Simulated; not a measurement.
# V_O (site 2) in Li2Si2O5 (Ccc2), charge +1

Aim: the structure, spin and electronic states of V_O (site 2) in Li2Si2O5 (Ccc2) with charge +1. The model is a cell of 216 host atoms with 1 O taken out.

Main program and level: unnamed code; plane-wave PAW DFT, PBEsol; relaxation and single points of a defect supercell at fixed charge in a uniform background.

## (1) The structure

The cell holds 215 atoms: 48 Li, 48 Si and 119 O. Cell: a = 11.652 Å, b = 14.671 Å, c = 14.369 Å, α = 90.0°, β = 90.0°, γ = 90.0°. It derives from Li2Si2O5 (space group Ccc2). Nearest the centre at fractional (0.453, 0.363, 0.643): Si52 at 1.66 Å, Si190 at 1.66 Å, Li75 at 2.04 Å, O174 at 2.64 Å, O210 at 2.64 Å, O204 at 2.65 Å, O60 at 2.67 Å, O58 at 2.67 Å. The cell carries charge +1.

The host's dielectric constants go in as inputs: (2.52, 2.54, 2.57) for the electrons alone, (5.05, 4.97, 5.61) with the ions, from a response run on this crystal (DFPT, PBEsol) at that run's own cell.

The cell's shortest repeat is 11.7 Å.

The total moment is held at 1 μB.

## (2) Relaxing the atoms, PBEsol

Each atom starts 0.08 Å or so off its site in a random direction. Forces are taken at the zone centre alone. The cell holds 1 electron fewer than the neutral one, with a uniform background that keeps it neutral on the whole. The electron count is odd, so at least one spin is unpaired; this run locks the moment at 1 μB.

The input, qp1_M1.relax_smeared/input.yaml:

```yaml
crystal:
  lattice:
    - [-5.82605845, 0.0, 0.0]
    - [0.0, 14.67097031, 0.0]
    - [0.0, 0.0, -4.78970753]
  atoms:
    - { symbol: Li, position: [0.1520884, 0.05748751, 0.5963174] }
    - { symbol: Li, position: [0.6520884, 0.55748751, 0.5963174] }
    - { symbol: Li, position: [0.1520884, 0.94251249, 0.0963174] }
    - { symbol: Li, position: [0.6520884, 0.44251249, 0.0963174] }
    - { symbol: Li, position: [0.3479116, 0.55748751, 0.0963174] }
    - { symbol: Li, position: [0.8479116, 0.05748751, 0.0963174] }
    - { symbol: Li, position: [0.3479116, 0.44251249, 0.5963174] }
    - { symbol: Li, position: [0.8479116, 0.94251249, 0.5963174] }
    - { symbol: Si, position: [0.34408784, 0.14774883, 0.09358496] }
    - { symbol: Si, position: [0.84408784, 0.64774883, 0.09358496] }
    - { symbol: Si, position: [0.15591216, 0.35225117, 0.09358496] }
    - { symbol: Si, position: [0.65591216, 0.85225117, 0.09358496] }
    - { symbol: Si, position: [0.15591216, 0.64774883, 0.59358496] }
    - { symbol: Si, position: [0.65591216, 0.14774883, 0.59358496] }
    - { symbol: Si, position: [0.34408784, 0.85225117, 0.59358496] }
    - { symbol: Si, position: [0.84408784, 0.35225117, 0.59358496] }
    - { symbol: O, position: [0.33174718, 0.57100984, 0.49888785] }
    - { symbol: O, position: [0.83174718, 0.07100984, 0.49888785] }
    - { symbol: O, position: [0.33174718, 0.42899016, 0.99888785] }
    - { symbol: O, position: [0.83174718, 0.92899016, 0.99888785] }
    - { symbol: O, position: [0.25, 0.75, 0.53445223] }
    - { symbol: O, position: [0.75, 0.25, 0.53445223] }
    - { symbol: O, position: [0.16825282, 0.92899016, 0.49888785] }
    - { symbol: O, position: [0.66825282, 0.42899016, 0.49888785] }
    - { symbol: O, position: [0.25, 0.25, 0.03445223] }
    - { symbol: O, position: [0.75, 0.75, 0.03445223] }
    - { symbol: O, position: [0.40512966, 0.8628393, 0.93031634] }
    - { symbol: O, position: [0.90512966, 0.3628393, 0.93031634] }
    - { symbol: O, position: [0.40512966, 0.1371607, 0.43031634] }
    - { symbol: O, position: [0.90512966, 0.6371607, 0.43031634] }
    - { symbol: O, position: [0.09487034, 0.3628393, 0.43031634] }
    - { symbol: O, position: [0.59487034, 0.8628393, 0.43031634] }
    - { symbol: O, position: [0.09487034, 0.6371607, 0.93031634] }
    - { symbol: O, position: [0.59487034, 0.1371607, 0.93031634] }
    - { symbol: O, position: [0.16825282, 0.07100984, 0.99888785] }
    - { symbol: O, position: [0.66825282, 0.57100984, 0.99888785] }
  supercell: [2, 1, 3]
  defects: [{ vacancy: 63 }]
total_charge: 1
basis:
  ecutwfc: 420
  xc_grid: 2
hamiltonian:
  xc: pbesol
kpoints:
  mp_grid: { grid: [1, 1, 1] }
magnetization:
  spin_polarized: true
  initial_magnetization: 1
  spin_locking: { lock_magnetization: hard }
scf:
  occupations: { method: fermi_dirac, width: 0.01 }
  max_iter: 80
output:
  forces: true
  charged_corrections: { epsilon: [2.52, 2.54, 2.57], static_epsilon: [5.05, 4.97, 5.61] }
relax:
  f_tol: 0.01
  max_steps: 80
  random_displacement: { amplitude: 0.08, seed: 7 }
checkpoint:
  write: "../qp1_M1.relax_smeared.run"
  compress: false
  write_wavefunctions: true
  write_every: 100000
```

Launch:

```bash
$ dft run input.yaml --threads 4 --pin off --max-ram 15073MiB --backend cpu --events-out ev --progress --plain --runs-dir out
```

Numbers of over 12 decimals in the logs are rounded to 6 here.

What it wrote:

```text
[... repeated set-up lines and file paths are left out, and long positions are rounded to six places ...]
Engine: dft, aarch64-unknown-linux-gnu
Pseudopotentials: kind: paw
Pseudopotential: Li, paw, valence charge 3, recommended cutoff 420 eV (normal), Li.paw
Pseudopotential: Si, paw, valence charge 4, recommended cutoff 420 eV (normal), Si.paw
Pseudopotential: O, paw, valence charge 6, recommended cutoff 420 eV (normal), O.paw
Functional definition: PBEsol
  exchange = pbesol_x
  correlation = pbesol_c
Crystal: 215 atoms, lattice volume = 2456.371 Å³
Basis set: ecut = 420 eV, 47987 PW (Γ), exchange–correlation on 160×200×200 points (8 copies of the dense FFT grid, shifted against one another)
Bands: 740, of which v1, the nominal top of the filled ones, is band 525 counted from 1 (524 counted from 0)
Symmetry: 1 space group operations
k-points: 1
Non-local potential: Li, projectors of the file, l = 0: 3, l = 1: 2, l = 2: 1
Non-local potential: Si, projectors of the file, l = 0: 2, l = 1: 2, l = 2: 2
Non-local potential: O, projectors of the file, l = 0: 2, l = 1: 2, l = 2: 1
PAW form: soft (Blöchl's): semilocal exchange-correlation on the pseudo side does not see the compensation charge
PAW frozen core: Si, regenerated for the run's functional, and the local potential with it (the file was generated under x = pbe(κ = 0.804, μ = 0.219515), c = pbe(β = 0.066725))
PAW frozen core: O, regenerated for the run's functional, and the local potential with it (the file was generated under x = pbe(κ = 0.804, μ = 0.219515), c = pbe(β = 0.066725))
PAW one-centre angular grid: Li, 110 points (default); XC on 64 Gauss nodes
PAW one-centre angular grid: Si, 110 points (default); XC on 64 Gauss nodes
PAW one-centre angular grid: O, 110 points (default); XC on 64 Gauss nodes
Initial density: superposition of atomic densities (chi_scale 0.1, normalization cell, long waves kept (reshape's long-wave potential 0.46 eV rms))
Starting moments: Σ|m| = 1 μB on 215 of 215 sites
Initial wavefunctions: pseudopotential atomic-orbital guess
Functional: x = pbesol(κ = 0.804, μ = 0.123457), c = pbesol(β = 0.046)
SCF iter   1: F=—  HF=-106697.852633 eV  |F-HF|=—  |Δ(HF+E_count)|=         —  Δρ=5.51e-2 (↑5.47e-2 ↓5.51e-2)  dr2=3.92e2  dr2_m=1.12e-1  M=1.000 μB ∫|m|=1.045 μB  β_m=0.30  ethr=3.10e-3  ⟨swp⟩=6.0  Hψ=6536  notcnv=0  defer=164
preconditioner: auto → Resta (q_TF=auto, 2.368 Å⁻¹)  ε∞=2.8  [insulator: Δε(μ)=1.418 eV  Ē_g=17.049 eV  σ=0.010 eV  W_gap=1.00  n_scr=548 (ndim 8)  ℏωp=23.1 eV  f_vac=0.004  D(μ)=0.00/eV (n_scr^D=0)  ε∞_Penn≈2.8]
spin=Collinear: Resta preconditioning applied to the charge; magnetization (m = ρ↑ − ρ↓) channel mixes plain (no charge-response kernel on spin).
SCF iter   2: F=—  HF=-106608.761068 eV  |F-HF|=—  |Δ(HF+E_count)|=    8.91e1  Δρ=2.67e-2 (↑2.64e-2 ↓2.67e-2)  dr2=1.17e2  dr2_m=5.93e-2  M=1.000 μB ∫|m|=1.036 μB  β_m=0.44  ethr=3.10e-3  ⟨swp⟩=3.0  Hψ=2667  notcnv=0  defer=422
SCF iter   3: F=—  HF=-106576.060973 eV  |F-HF|=—  |Δ(HF+E_count)|=    3.27e1  Δρ=1.45e-2 (↑1.18e-2 ↓1.45e-2)  dr2=1.94e1  dr2_m=3.64e-1  M=1.000 μB ∫|m|=1.361 μB  β_m=0.63  ethr=3.10e-3  ⟨swp⟩=3.5  Hψ=2233  notcnv=0  defer=422
SCF iter   4: F=—  HF=-106574.934587 eV  |F-HF|=—  |Δ(HF+E_count)|=    1.13e0  Δρ=1.20e-2 (↑6.53e-3 ↓1.20e-2)  dr2=1.15e1  dr2_m=3.10e-1  M=1.000 μB ∫|m|=1.205 μB  β_m=0.53  ethr=1.85e-3  ⟨swp⟩=4.0  Hψ=2615  notcnv=0  defer=420
SCF iter   5: F=—  HF=-106572.689235 eV  |F-HF|=—  |Δ(HF+E_count)|=    2.25e0  Δρ=6.06e-3 (↑1.75e-3 ↓6.06e-3)  dr2=3.10e0  dr2_m=1.93e-1  M=1.000 μB ∫|m|=1.192 μB  β_m=0.68  ethr=1.09e-3  ⟨swp⟩=3.5  Hψ=2195  notcnv=0  defer=420
SCF iter   6: F=—  HF=-106572.278916 eV  |F-HF|=—  |Δ(HF+E_count)|=   4.10e-1  Δρ=3.99e-3 (↑9.49e-4 ↓3.99e-3)  dr2=1.22e0  dr2_m=7.67e-2  M=1.000 μB ∫|m|=1.143 μB  β_m=0.84  ethr=2.96e-4  ⟨swp⟩=3.0  Hψ=1720  notcnv=0  defer=423
SCF iter   7: F=—  HF=-106572.301322 eV  |F-HF|=—  |Δ(HF+E_count)|=   2.24e-2  Δρ=8.43e-3 (↑6.08e-4 ↓8.43e-3)  dr2=4.91e0  dr2_m=3.79e-1  M=1.000 μB ∫|m|=1.157 μB  β_m=0.68  ethr=1.16e-4  ⟨swp⟩=5.0  Hψ=2170  notcnv=0  defer=423  recentre
SCF iter   8: F=—  HF=-106572.161101 eV  |F-HF|=—  |Δ(HF+E_count)|=   1.40e-1  Δρ=2.46e-3 (↑4.06e-4 ↓2.46e-3)  dr2=4.14e-1  dr2_m=3.29e-2  M=1.000 μB ∫|m|=1.099 μB  β_m=0.59  ethr=1.16e-4  ⟨swp⟩=4.5  Hψ=1778  notcnv=0  defer=422
SCF iter   9: F=—  HF=-106572.146646 eV  |F-HF|=—  |Δ(HF+E_count)|=   1.45e-2  Δρ=2.18e-3 (↑1.62e-4 ↓2.18e-3)  dr2=3.34e-1  dr2_m=2.68e-2  M=1.000 μB ∫|m|=1.092 μB  β_m=0.60  ethr=3.95e-5  ⟨swp⟩=2.0  Hψ=1388  notcnv=0  defer=422
SCF iter  10: F=—  HF=-106572.124627 eV  |F-HF|=—  |Δ(HF+E_count)|=   2.20e-2  Δρ=1.82e-3 (↑7.16e-5 ↓1.82e-3)  dr2=2.07e-1  dr2_m=1.87e-2  M=1.000 μB ∫|m|=1.085 μB  β_m=0.80  ethr=3.19e-5  ⟨swp⟩=3.0  Hψ=1077  notcnv=0  defer=422
SCF iter  11: F=—  HF=-106572.118026 eV  |F-HF|=—  |Δ(HF+E_count)|=   6.60e-3  Δρ=1.68e-3 (↑1.24e-4 ↓1.68e-3)  dr2=1.95e-1  dr2_m=1.59e-2  M=1.000 μB ∫|m|=1.080 μB  β_m=0.90  ethr=1.97e-5  ⟨swp⟩=1.5  Hψ=1059  notcnv=0  defer=422
SCF iter  12: F=—  HF=-106572.126413 eV  |F-HF|=—  |Δ(HF+E_count)|=   8.39e-3  Δρ=5.38e-3 (↑1.16e-4 ↓5.38e-3)  dr2=2.10e0  dr2_m=1.63e-1  M=1.000 μB ∫|m|=1.083 μB  β_m=0.63  ethr=1.86e-5  ⟨swp⟩=3.0  Hψ=1081  notcnv=0  defer=422  recentre
SCF iter  13: F=—  HF=-106572.113914 eV  |F-HF|=—  |Δ(HF+E_count)|=   1.25e-2  Δρ=2.57e-3 (↑5.99e-5 ↓2.57e-3)  dr2=4.95e-1  dr2_m=3.70e-2  M=1.000 μB ∫|m|=1.061 μB  β_m=0.82  ethr=1.86e-5  ⟨swp⟩=1.0  Hψ=1702  notcnv=0  defer=422
SCF iter  14: F=—  HF=-106572.112416 eV  |F-HF|=—  |Δ(HF+E_count)|=   1.50e-3  Δρ=1.10e-3 (↑1.16e-4 ↓1.10e-3)  dr2=9.33e-2  dr2_m=7.13e-3  M=1.000 μB ∫|m|=1.067 μB  β_m=0.57  ethr=1.86e-5  ⟨swp⟩=3.0  Hψ=1068  notcnv=0  defer=422
SCF iter  15: F=—  HF=-106572.110929 eV  |F-HF|=—  |Δ(HF+E_count)|=   1.49e-3  Δρ=7.78e-4 (↑3.54e-5 ↓7.78e-4)  dr2=4.42e-2  dr2_m=3.45e-3  M=1.000 μB ∫|m|=1.063 μB  β_m=0.49  ethr=8.89e-6  ⟨swp⟩=1.0  Hψ=1058  notcnv=0  defer=422
SCF iter  16: F=—  HF=-106572.110204 eV  |F-HF|=—  |Δ(HF+E_count)|=   7.25e-4  Δρ=3.52e-4 (↑1.38e-5 ↓3.52e-4)  dr2=7.48e-3  dr2_m=6.84e-4  M=1.000 μB ∫|m|=1.058 μB  β_m=0.50  ethr=4.22e-6  ⟨swp⟩=1.0  Hψ=1058  notcnv=0  defer=422
SCF iter  17: F=—  HF=-106572.110090 eV  |F-HF|=—  |Δ(HF+E_count)|=   1.14e-4  Δρ=6.92e-5 (↑9.30e-6 ↓6.92e-5)  dr2=1.78e-4  dr2_m=2.55e-5  M=1.000 μB ∫|m|=1.058 μB  β_m=0.50  ethr=7.14e-7  ⟨swp⟩=1.0  Hψ=1058  notcnv=0  defer=422
[...]
[... the SCF cycles and remarks between the steps are left out from here to the last step ...]
relax step   2: F+E_penalty+E_count = -106581.56425940 eV  Δ(F+E_penalty+E_count) = -9.457e0 eV  max|allowed force component| = 4.151e0 eV/Å  Δτ_max = 0.0947 Å  (13 SCF iters, dr2 threshold 1.00e-4 eV, accepted)
relax step   3: F+E_penalty+E_count = -106587.57812953 eV  Δ(F+E_penalty+E_count) = -6.014e0 eV  max|allowed force component| = 8.537e-1 eV/Å  Δτ_max = 0.2000 Å  (7 SCF iters, dr2 threshold 1.00e-4 eV, accepted)
relax step   4: F+E_penalty+E_count = -106587.90559362 eV  Δ(F+E_penalty+E_count) = -3.275e-1 eV  max|allowed force component| = 2.161e-1 eV/Å  Δτ_max = 0.0649 Å  (6 SCF iters, dr2 threshold 4.55e-5 eV, accepted)
relax step   5: F+E_penalty+E_count = -106587.76181894 eV  Δ(F+E_penalty+E_count) = +1.438e-1 eV  max|allowed force component| = 3.071e-1 eV/Å  Δτ_max = 0.1377 Å  (8 SCF iters, dr2 threshold 2.92e-6 eV, rejected (line search))
relax step   6: F+E_penalty+E_count = -106587.93793023 eV  Δ(F+E_penalty+E_count) = -3.234e-2 eV  max|allowed force component| = 5.001e-2 eV/Å  Δτ_max = 0.0321 Å  (9 SCF iters, accepted)
relax step   7: F+E_penalty+E_count = -106587.94073018 eV  Δ(F+E_penalty+E_count) = -2.800e-3 eV  max|allowed force component| = 2.676e-2 eV/Å  Δτ_max = 0.0073 Å  (6 SCF iters, dr2 threshold 1.56e-7 eV, accepted)
relax step   8: F+E_penalty+E_count = -106587.94162031 eV  Δ(F+E_penalty+E_count) = -8.901e-4 eV  max|allowed force component| = 1.856e-2 eV/Å  Δτ_max = 0.0048 Å  (6 SCF iters, accepted)
relax step   9: F+E_penalty+E_count = -106587.94227654 eV  Δ(F+E_penalty+E_count) = -6.562e-4 eV  max|allowed force component| = 1.641e-2 eV/Å  Δτ_max = 0.0084 Å  (7 SCF iters, accepted)
relax step  10: F+E_penalty+E_count = -106587.94254932 eV  Δ(F+E_penalty+E_count) = -2.728e-4 eV  max|allowed force component| = 1.381e-2 eV/Å  Δτ_max = 0.0057 Å  (6 SCF iters, dr2 threshold 1.30e-7 eV, accepted)
relax step  11: F+E_penalty+E_count = -106587.94273520 eV  Δ(F+E_penalty+E_count) = -1.859e-4 eV  max|allowed force component| = 8.813e-3 eV/Å  Δτ_max = 0.0066 Å  (6 SCF iters, dr2 threshold 1.35e-7 eV, accepted)
iter 1 solved again at ethr=6.38e-12 eV; its pass at ethr=3.10e-3 eV (dr2=6.69e-8 eV) is discarded
SCF iter   1: F=—  HF=-106587.942735 eV  |F-HF|=—  |Δ(HF+E_count)|=         —  Δρ=1.10e-6 (↑1.10e-6 ↓1.09e-6)  dr2=6.68e-8  dr2_m=2.94e-10  M=1.000 μB ∫|m|=1.046 μB  β_m=0.30  ethr=6.38e-12  ⟨swp⟩=1.0  Hψ=4104  notcnv=0  defer=423
SCF iter   2: F=-106587.942735 eV  HF=-106587.942735 eV  |F-HF|=4.82e-9  |Δ(HF+E_count)|=   1.03e-9  Δρ=7.07e-7 (↑7.07e-7 ↓7.00e-7)  dr2=3.08e-8  dr2_m=1.41e-10  M=1.000 μB ∫|m|=1.046 μB  ethr=6.36e-12  ⟨swp⟩=3.0  Hψ=2539  notcnv=0
SCF 12 converged in 2 iterations: F = -106587.942735 eV  dr2 = 3.08e-8
relax step  12: F+E_penalty+E_count = -106587.94273521 eV  Δ(F+E_penalty+E_count) = -1.176e-8 eV  max|allowed force component| = 8.809e-3 eV/Å  Δτ_max = 0.0000 Å  (2 SCF iters, accepted)
NSCF: frozen V_eff on 1 k-points
the band table was solved once a step of the walk had ended and its energy, with any forces and stress, was formed, with the checks that follow a solve (6097 applications of the Hamiltonian). They found nothing against the state; [...]
SCF converged after 2 iterations
Magnetization: 1.0000 μB (525.0000 up, 524.0000 down)
Absolute magnetization: 1.0496 μB (∫|ρ↑−ρ↓|, with the PAW one-centre terms)
Spin contamination: 0.0017 ħ² per cell (⟨S²⟩ above its minimum at these occupations)
Per-site moments (μB) at R_I (Å): [(9.358277699165611e-6, 0.798475), (9.104519327009911e-6, 0.795650), (1.4763754585610256e-7, 0.797781), [... 212 left out ...]
Free energy (F): -106587.942735 eV
Harris-Foulkes:  -106587.942735 eV  (|F-HF|=4.82e-9)
Internal energy: -106587.942735 eV  (E = F + TS)
E sigma→0 (E₀):  -106587.942735 eV
Fermi energy:    3.427805 (↑ 5.318410, ↓ 3.288592) eV
--- Per-component energies (eV) ---
  E_band       = -7481.515051
  E_kinetic    = 24368.563421
  E_local      = -62248.931377  (includes V_loc(G=0)·N_el)
  E_nonlocal   = 5339.527268
  E_hartree    = 22139.725824
  E_xc         = -11911.482592
  E_vxc        = -14175.663913  (∫ρ·V_xc dr)
  E_paw        = -43119.131138  (= ΣΔE_a)
  E_vpaw       = -5044.765043  (= ΣTr[D̂ρ^β])
  E_aug_tail   = 0.303893  (compensation charges beyond the density's cutoff)
  E_ewald      = -41162.232207
  E_core_change = 5.714173  (= ΣΔE_core)
  E_smearing   = -0.000000  (= −TS)
  E_closure    = 0.000000  (closes the sum)
  E_deformation_potential = 12.918975  (in the stress; not in F)
  Σ components = -106587.942735   (vs F -106587.942735, Δ=0.00e0)
--- Forces (eV/Å), atoms counted from 1 ---
  atom   1  Li    -0.00051344     0.00068169     0.00072090
  atom   2  Li    -0.00077020    -0.00063969     0.00055727
  [... 49 atoms left out ...]
  atom  52  Si     0.00187165     0.00160921    -0.00701377
  [... 5 atoms left out ...]
  atom  58  O     -0.00274767    -0.00037634     0.00878980
  [... 1 atom left out ...]
  atom  60  O     -0.00346265    -0.00425554     0.00072067
  [... 14 atoms left out ...]
  atom  75  Li     0.00308328    -0.00089981     0.00142765
  [... 11 atoms left out ...]
  atom  87  Si     0.00035031     0.00148375     0.00209479
  [... 74 atoms left out ...]
  atom 162  O      0.00192409     0.00090364    -0.00006038
  [... 11 atoms left out ...]
  atom 174  O      0.00222477     0.00045352    -0.00063845
  [... 15 atoms left out ...]
  atom 190  Si    -0.00118195     0.00097150     0.00386119
  [... 13 atoms left out ...]
  atom 204  O     -0.00158808    -0.00033049    -0.00194908
  [... 5 atoms left out ...]
  atom 210  O      0.00084609    -0.00392403    -0.00244360
  [... 5 atoms left out ...]
  max |Σ_I F_I| component: 5.59e-5 eV/Å
--- Charged-cell corrections in eV (Makov–Payne, q = +1.000 e, ε = [5.050, 4.970, 5.610]) ---
  F (periodic)     = -106587.942735  (uncorrected; the corrections below are reported, never added to it)
  E_corr1          = +0.286649  (monopole, q²α_M/2ε̄L, of the cell on which ε is isotropic)
  F Makov-Payne    = -106587.656086  (F + E_corr1; no measured alignment; for a localised charge, not one spread in a band: unchecked)
  no potential alignment in this run, which stands beside a crystal: run the host's input off dft write-host-input, and read the two finished runs by dft place-levels (neither reads a slab, a wire or a sheet, whose cell leaves a vacuum)
--- Band table (eV) ---
  k-point 0 ↑: bands = ["-39.1980", "-39.0290", "-38.9818", "-38.9353", [... 732 left out ...] "14.7671", "14.7805", "14.7932", "14.8173"]
  k-point 0 ↓: bands = ["-39.1969", "-39.0276", "-38.9791", "-38.9349", [... 732 left out ...] "14.7707", "14.7843", "14.7969", "14.8266"]
--- Relaxed structure (12 steps of the walk, 11 accepted, 0 SCFs on fresh bases) ---
  F+E_penalty+E_count = -106587.94273521 eV   max|allowed force component| = 8.809e-3 eV/Å
  atoms:
    - { symbol: Li, position: [0.076306, 0.057389, 0.199829] }
    - { symbol: Li, position: [0.325870, 0.558357, 0.198743] }
    [... 49 atoms left out ...]
    - { symbol: Si, position: [0.434515, 0.349168, 0.533464] }
    [... 5 atoms left out ...]
    - { symbol: O, position: [0.384864, 0.248118, 0.524805] }
    [... 1 atom left out ...]
    - { symbol: O, position: [0.345612, 0.429426, 0.521204] }
    [... 14 atoms left out ...]
    - { symbol: Li, position: [0.313414, 0.450349, 0.698877] }
    [... 11 atoms left out ...]
    - { symbol: Si, position: [0.416754, 0.351852, 0.862080] }
    [... 74 atoms left out ...]
    - { symbol: O, position: [0.660373, 0.430578, 0.658987] }
    [... 11 atoms left out ...]
    - { symbol: O, position: [0.554015, 0.361073, 0.475143] }
    [... 15 atoms left out ...]
    - { symbol: Si, position: [0.583358, 0.349570, 0.694539] }
    [... 13 atoms left out ...]
    - { symbol: O, position: [0.622578, 0.247366, 0.673764] }
    [... 5 atoms left out ...]
    - { symbol: O, position: [0.539341, 0.363645, 0.801215] }
    [... 5 atoms left out ...]
```

Run time: 23 min. Hardware: 4 threads of Arm Neoverse V1, shared host; peak memory 9.1 GiB; 1.5 h of CPU time.

Step by step:

| step | energy less that of the first step (eV) | largest force component (eV/Å) |
| --- | --- | --- |
| 1 | 0.0000 | 7.5556 |
| 2 | -9.4574 | 4.1513 |
| 3 | -15.4713 | 0.8537 |
| 4 | -15.7987 | 0.2161 |
| 5 | -15.6549 | 0.3071 |
| 6 | -15.8311 | 0.0500 |
| 7 | -15.8339 | 0.0268 |
| 8 | -15.8347 | 0.0186 |
| 9 | -15.8354 | 0.0164 |
| 10 | -15.8357 | 0.0138 |
| 11 | -15.8359 | 0.0088 |
| 12 | -15.8359 | 0.0088 |

Relaxation step 5 was tried and not accepted.

The atoms that moved most (Å, from the sites as typed, ahead of the random displacement, the mean shift of all atoms taken out):

| atom | dx | dy | dz | length |
| --- | --- | --- | --- | --- |
| O60 | -0.137 | 0.003 | -0.311 | 0.340 |
| O58 | -0.118 | -0.031 | -0.192 | 0.228 |
| Li75 | 0.144 | 0.112 | -0.003 | 0.182 |
| Si52 | -0.148 | -0.048 | -0.034 | 0.160 |
| O210 | 0.091 | 0.009 | 0.127 | 0.156 |
| O162 | 0.061 | 0.020 | 0.104 | 0.122 |
| Li150 | -0.040 | 0.033 | 0.096 | 0.109 |
| Si190 | -0.066 | -0.042 | 0.047 | 0.091 |

The largest force component ends at 0.0088 eV/Å, within the tolerance of 0.01 eV/Å. The energy fell by 15.84 eV, counted from the randomly displaced start.

Neighbours of the ideal centre at the end:

| atom | distance (Å) |
| --- | --- |
| Si52 | 1.607 |
| Si190 | 1.703 |
| Li75 | 2.216 |
| O60 | 2.365 |
| O210 | 2.482 |
| O58 | 2.522 |
| O162 | 2.627 |
| O204 | 2.643 |
| O174 | 2.692 |

(Part 1 of 2 ends here.)

[Logs are printed without paths, hosts, clocks, repeated set-up lines and the standing remarks that a program may print on its own settings, such as how far it seeks lower states.]

[Hosts, paths, dates, database ids (printed as entryN), source tags and the programs' standing remarks are cut or masked in the printed files.]

[A defect's name tells the site on which it was built; relaxed atoms can leave that site.]

[For some hosts the program warned that the k-mesh of the response run may be too coarse for force constants and the static dielectric constant; such warnings are not shown here.]
